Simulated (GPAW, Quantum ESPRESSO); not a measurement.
# Near-edge structure at the Zn K edge of ZnO (zincite, P6_3mc), part 3 of 3

Aim: the Zn K edge of ZnO (zincite, P6_3mc) by two routes, a Lanczos recursion (XSpectra) and a sum over empty bands (GPAW), to see which features are robust.

Quantum ESPRESSO 7.5 and GPAW 26.7.0; core-hole supercells, plane-wave PAW PBE.

So far. Step 13 (Spectrum with FCH, Zn atom 1 (GPAW)): Main maxima below 30 eV (height): 10.6 eV (2.09) and 21.2 eV (1.16).  Step 13 (Spectrum with FCH, Zn atom 1 (GPAW)): The hole costs E(hole) − E(ground) = 9685.35 eV, and the lowest empty level of the hole cell on the spectrum's mesh lies at 4.63 eV, which puts the zero at 9689.98 eV. One term is added: -30.96 eV, since the hole is spin-paired here and a spin-polarised one costs that much less in the free atom (computed apart).

**14. Excitation energy, Zn atom 1 (GPAW)**

With the excited electron kept in the cell the system stays neutral, and the energy difference is an excitation energy by itself. In a small cell that electron takes up a good share of the lowest empty band, or all of one, which shifts the value from the true onset.

Changed against the first core-hole run: core hole to XCH, with the smearing that suits a partly filled band.

scf.py reads:

```python
import numpy as np
from ase import Atoms
from ase.parallel import parprint, paropen
from gpaw import GPAW, PW, FermiDirac, Mixer, MixerDif, setup_paths
from gpaw.test import gen
setup_paths.insert(0, '.')
gen('Zn', name='fch1s', xcname='PBE', corehole=(1, 0, 1), write_xml=True)
from gpaw.mpi import world
world.barrier()

atoms = Atoms('Zn16O16',
    cell=[[-4.873962, 2.81398327, 5.205709],
     [4.873962, -2.81398327, 5.205709],
     [3.249308, 5.62796655, 5.205709]],
    scaled_positions=[[0.79166667, 0.95833333, 0.25],
     [0.29166667, 0.45833333, 0.25],
     [0.41666667, 0.08333333, 0.5],
     [0.91666667, 0.58333333, 0.5],
     [0.04166667, 0.20833333, 0.75],
     [0.54166667, 0.70833333, 0.75],
     [0.66666667, 0.33333333, 0],
     [0.16666667, 0.83333333, 0],
     [0.20833333, 0.04166667, 0.25],
     [0.70833333, 0.54166667, 0.25],
     [0.83333333, 0.16666667, 0.5],
     [0.33333333, 0.66666667, 0.5],
     [0.45833333, 0.29166667, 0.75],
     [0.95833333, 0.79166667, 0.75],
     [0.08333333, 0.41666667, 0],
     [0.58333333, 0.91666667, 0],
     [0.39783833, 0.23117167, 0.25],
     [0.89783833, 0.73117167, 0.25],
     [0.02283833, 0.35617167, 0.5],
     [0.52283833, 0.85617167, 0.5],
     [0.64783833, 0.48117167, 0.75],
     [0.14783833, 0.98117167, 0.75],
     [0.27283833, 0.60617167, 0],
     [0.77283833, 0.10617167, 0],
     [0.98117167, 0.14783833, 0.25],
     [0.48117167, 0.64783833, 0.25],
     [0.60617167, 0.27283833, 0.5],
     [0.10617167, 0.77283833, 0.5],
     [0.23117167, 0.39783833, 0.75],
     [0.73117167, 0.89783833, 0.75],
     [0.85617167, 0.52283833, 0],
     [0.35617167, 0.02283833, 0]],
    pbc=True)
atoms.calc = calc = GPAW(legacy_gpaw=True, mode=PW(500, force_complex_dtype=True), xc='PBE', setups={0: 'fch1s'},
    kpts={'size': (3, 3, 3), 'gamma': True}, occupations=FermiDirac(0.04),
    charge=-1, mixer=Mixer(0.1, 5, 50), maxiter=150,
    convergence={'density': 0.0001, 'eigenstates': 1e-6}, txt='scf.txt')
energy = atoms.get_potential_energy() + calc.get_reference_energy()
ef = calc.get_fermi_level()
out = dict(energy=energy, fermi=ef, forces=atoms.get_forces().tolist())
parprint(f'all-electron energy {energy:.4f} eV, Fermi level {ef:.4f} eV')
ev = np.array([[calc.get_eigenvalues(k, s) for k in range(len(calc.get_ibz_k_points()))] for s in range(calc.get_number_of_spins())])
out['homo'], out['lumo'], out['counts'] = ev[ev < ef].max(), ev[ev > ef].min(), sorted(set((ev < ef).sum((0, 2)).tolist()))
out['filled'] = (ev[:, 0] < ef).sum(1).tolist()
import json
with paropen('out.json', 'w') as f:
    json.dump(out, f)
```

The run is started by

```bash
> OMP_NUM_THREADS=1 mpirun -n 4 gpaw python scf.py
```

The total-energy difference is 9691.14 eV. With the free-atom term of -30.96 eV for this edge, the photon energy is 9660.18 eV.

**15. The two programs side by side**

The line shapes differ (Lorentzian half width 0.83 eV up to 4 eV, rising linearly to 1.75 eV at 25 eV (not a setting of the program: the run's 0.4 eV curve was folded afterwards with a further Lorentzian), against Gaussian full width 1.67 eV up to 4 eV, rising linearly to 3.5 eV at 25 eV), so both get a further Gaussian of 1.5 eV full width before they are compared; the Lorentzian tails remain.

| E (eV) | XSpectra | GPAW |
| --- | --- | --- |
| -2.00 | 0.07 | 0.00 |
| -1.25 | 0.08 | 0.00 |
| -0.50 | 0.09 | 0.00 |
| 0.25 | 0.12 | 0.00 |
| 1.00 | 0.15 | 0.02 |
| 1.75 | 0.21 | 0.05 |
| 2.50 | 0.30 | 0.15 |
| 3.25 | 0.46 | 0.34 |
| 4.00 | 0.67 | 0.63 |
| 4.75 | 0.88 | 0.92 |
| 5.50 | 1.04 | 1.12 |
| 6.25 | 1.16 | 1.24 |
| 7.00 | 1.25 | 1.32 |
| 7.75 | 1.32 | 1.39 |
| 8.50 | 1.43 | 1.52 |
| 9.25 | 1.57 | 1.74 |
| 10.00 | 1.69 | 1.95 |
| 10.75 | 1.71 | 2.01 |
| 11.50 | 1.63 | 1.88 |
| 12.25 | 1.47 | 1.63 |
| 13.00 | 1.29 | 1.34 |
| 13.75 | 1.15 | 1.12 |
| 14.50 | 1.03 | 0.94 |
| 15.25 | 0.93 | 0.79 |
| 16.00 | 0.85 | 0.68 |
| 16.75 | 0.82 | 0.64 |
| 17.50 | 0.84 | 0.67 |
| 18.25 | 0.88 | 0.76 |
| 19.00 | 0.95 | 0.88 |
| 19.75 | 1.03 | 1.01 |
| 20.50 | 1.08 | 1.10 |
| 21.25 | 1.11 | 1.14 |
| 22.00 | 1.09 | 1.12 |
| 22.75 | 1.05 | 1.07 |
| 23.50 | 1.01 | 1.00 |
| 24.25 | 0.98 | 0.94 |
| 25.00 | 0.94 | 0.88 |
| 25.75 | 0.90 | 0.83 |
| 26.50 | 0.87 | 0.78 |
| 27.25 | 0.85 | 0.76 |
| 28.00 | 0.85 | 0.77 |
| 28.75 | 0.86 | 0.77 |
| 29.50 | 0.85 | 0.78 |
| 30.25 | 0.84 | 0.76 |
| 31.00 | 0.81 | 0.73 |
| 31.75 | 0.78 | 0.69 |

```
                                                                           XSpectra         GPAW
                                                k mesh of the spectrum        3×3×3        3×3×3
                                                           cutoff (eV)          844          500
highest intensity below 24 eV after the common broadening, eV (height)  10.5 (1.72)  10.6 (2.02)
                                    core time, hole field and spectrum          2 h            -
```

**16. With and without the hole**

XSpectra's curves. Both curves are counted from their own zero, so only the shift of weight within the empty states shows.

```csv
E (eV),no hole,FCH
-2.0,0.06,0.07
-1.0,0.07,0.08
0.0,0.08,0.10
1.0,0.11,0.14
2.0,0.14,0.22
3.0,0.21,0.37
4.0,0.32,0.67
5.0,0.46,0.97
6.0,0.54,1.13
7.0,0.69,1.27
8.0,0.84,1.33
9.0,1.00,1.52
10.0,1.31,1.73
11.0,1.61,1.73
12.0,1.93,1.56
13.0,2.08,1.27
14.0,1.85,1.11
15.0,1.60,0.95
16.0,1.32,0.83
17.0,1.16,0.81
18.0,1.11,0.85
19.0,1.12,0.95
20.0,1.24,1.06
21.0,1.37,1.12
22.0,1.43,1.10
23.0,1.39,1.03
24.0,1.37,0.99
25.0,1.43,0.94
26.0,1.41,0.88
27.0,1.36,0.85
28.0,1.32,0.85
29.0,1.29,0.86
30.0,1.25,0.85
31.0,1.25,0.82
32.0,1.22,0.77
```

With each curve scaled to its own mean, the area from −2 to 6 eV with the hole is 3.2 against 1.7, and the centre of weight from −1 to 20 eV moves by -1.5 eV: the hole pulls the absorber's empty states down.

**17. Against the measurement**

Features are paired by their description (first, strongest, rising edge, steepest rise) or, failing that, by nearness after a common offset; their character isn't checked. The paper's energy calibration isn't stated.

GPAW PBE (Gaussian full width 1.67 eV up to 4 eV, rising linearly to 3.5 eV at 25 eV):

| measured feature | measured (eV) | computed feature | computed (eV) | difference (eV) |
| --- | --- | --- | --- | --- |
| Zn K-edge, absorption maximum (white line) of the equilibrium XANES spectrum | 9669 | strongest maximum | 9669.6 | +0.6 |

**18. Runs not followed above**

These runs aren't followed: redraws of a spectrum that repeat one shown, runs with a planted fault or a state judged unsound, or a program's part that gave no sound spectrum.

| program | step | status | elapsed |
| --- | --- | --- | --- |
| Quantum ESPRESSO | no core hole, redrawn | converged | 3.8 s |
| Quantum ESPRESSO | spectrum with FCH, redrawn | converged | 2.6 s |

**19. Outcome**

```json
{
  "absorber and edge": "Zn K, atom 1 of the ground-state input (counted from 1)",
  "surroundings": "4 O at 1.97 Å (tetrahedral, site symmetry 3m)",
  "highest intensity below 24 eV (XSpectra, narrow line)": "10.5 eV above the zero, height 1.75"
}
```

In words: GPAW PBE lies 0.6 eV above the measured energy. Energy scales of different experiments differ by up to about 1 eV. The two programs agree on the overall shape: 13 % r.m.s. remains over the first 14 eV after a relative shift of 0.0 eV. What differs may come from the PAW partial waves, meshes, cutoffs and line shapes. In XSpectra the Zn K edge of atom 1, with 4 O at 1.97 Å (tetrahedral, site symmetry 3m), has its highest intensity of the first 24 eV at 10.5 eV above the zero, 1.8 times the mean level of the first 20 eV (Lorentzian half width 0.83 eV up to 4 eV, rising linearly to 1.75 eV at 25 eV (not a setting of the program: the run's 0.4 eV curve was folded afterwards with a further Lorentzian)). In XSpectra: With each curve scaled to its own mean, the area from −2 to 6 eV with the hole is 3.2 against 1.7, and the centre of weight from −1 to 20 eV moves by -1.5 eV: the hole pulls the absorber's empty states down. In GPAW: With each curve scaled to its own mean, the area from −2 to 6 eV with the hole is 2.5 against 1.0, and the centre of weight from −1 to 20 eV moves by -1.8 eV: the hole pulls the absorber's empty states down. The quadrupole part peaks at 20.9 eV with 0.2 % of the dipole spectrum's mean level. In GPAW the neutral-cell energy lies +1.2 eV from the charged-cell zero, a gap made of the charged-cell error and of where the added electron settles. In XSpectra, at the Zn K edge of atom 1 polarisation matters most near 11.2 eV, where the curves differ by 0.9 on this scale. Lifetime broadening is put in by hand, and intensities beyond about 20 eV depend on it and on the partial waves. The structure is a published determination, not relaxed.

[Logs are printed without paths, hosts, clocks, repeated set-up lines and the standing remarks that a program may print on its own settings, such as how far it seeks lower states.]

[Hosts, paths, dates, database ids (printed as entryN), source tags and the programs' standing remarks are cut or masked in the printed files.]

[Lists of maxima count a maximum above −3 eV only where it reaches 4 % of the highest in the window and stands out from its surroundings by 2 % of it (1.5 % where it reaches 55 %); shoulders and weaker maxima are passed over, and of the rest the first, up to two pre-edge ones and the few strongest are named.]
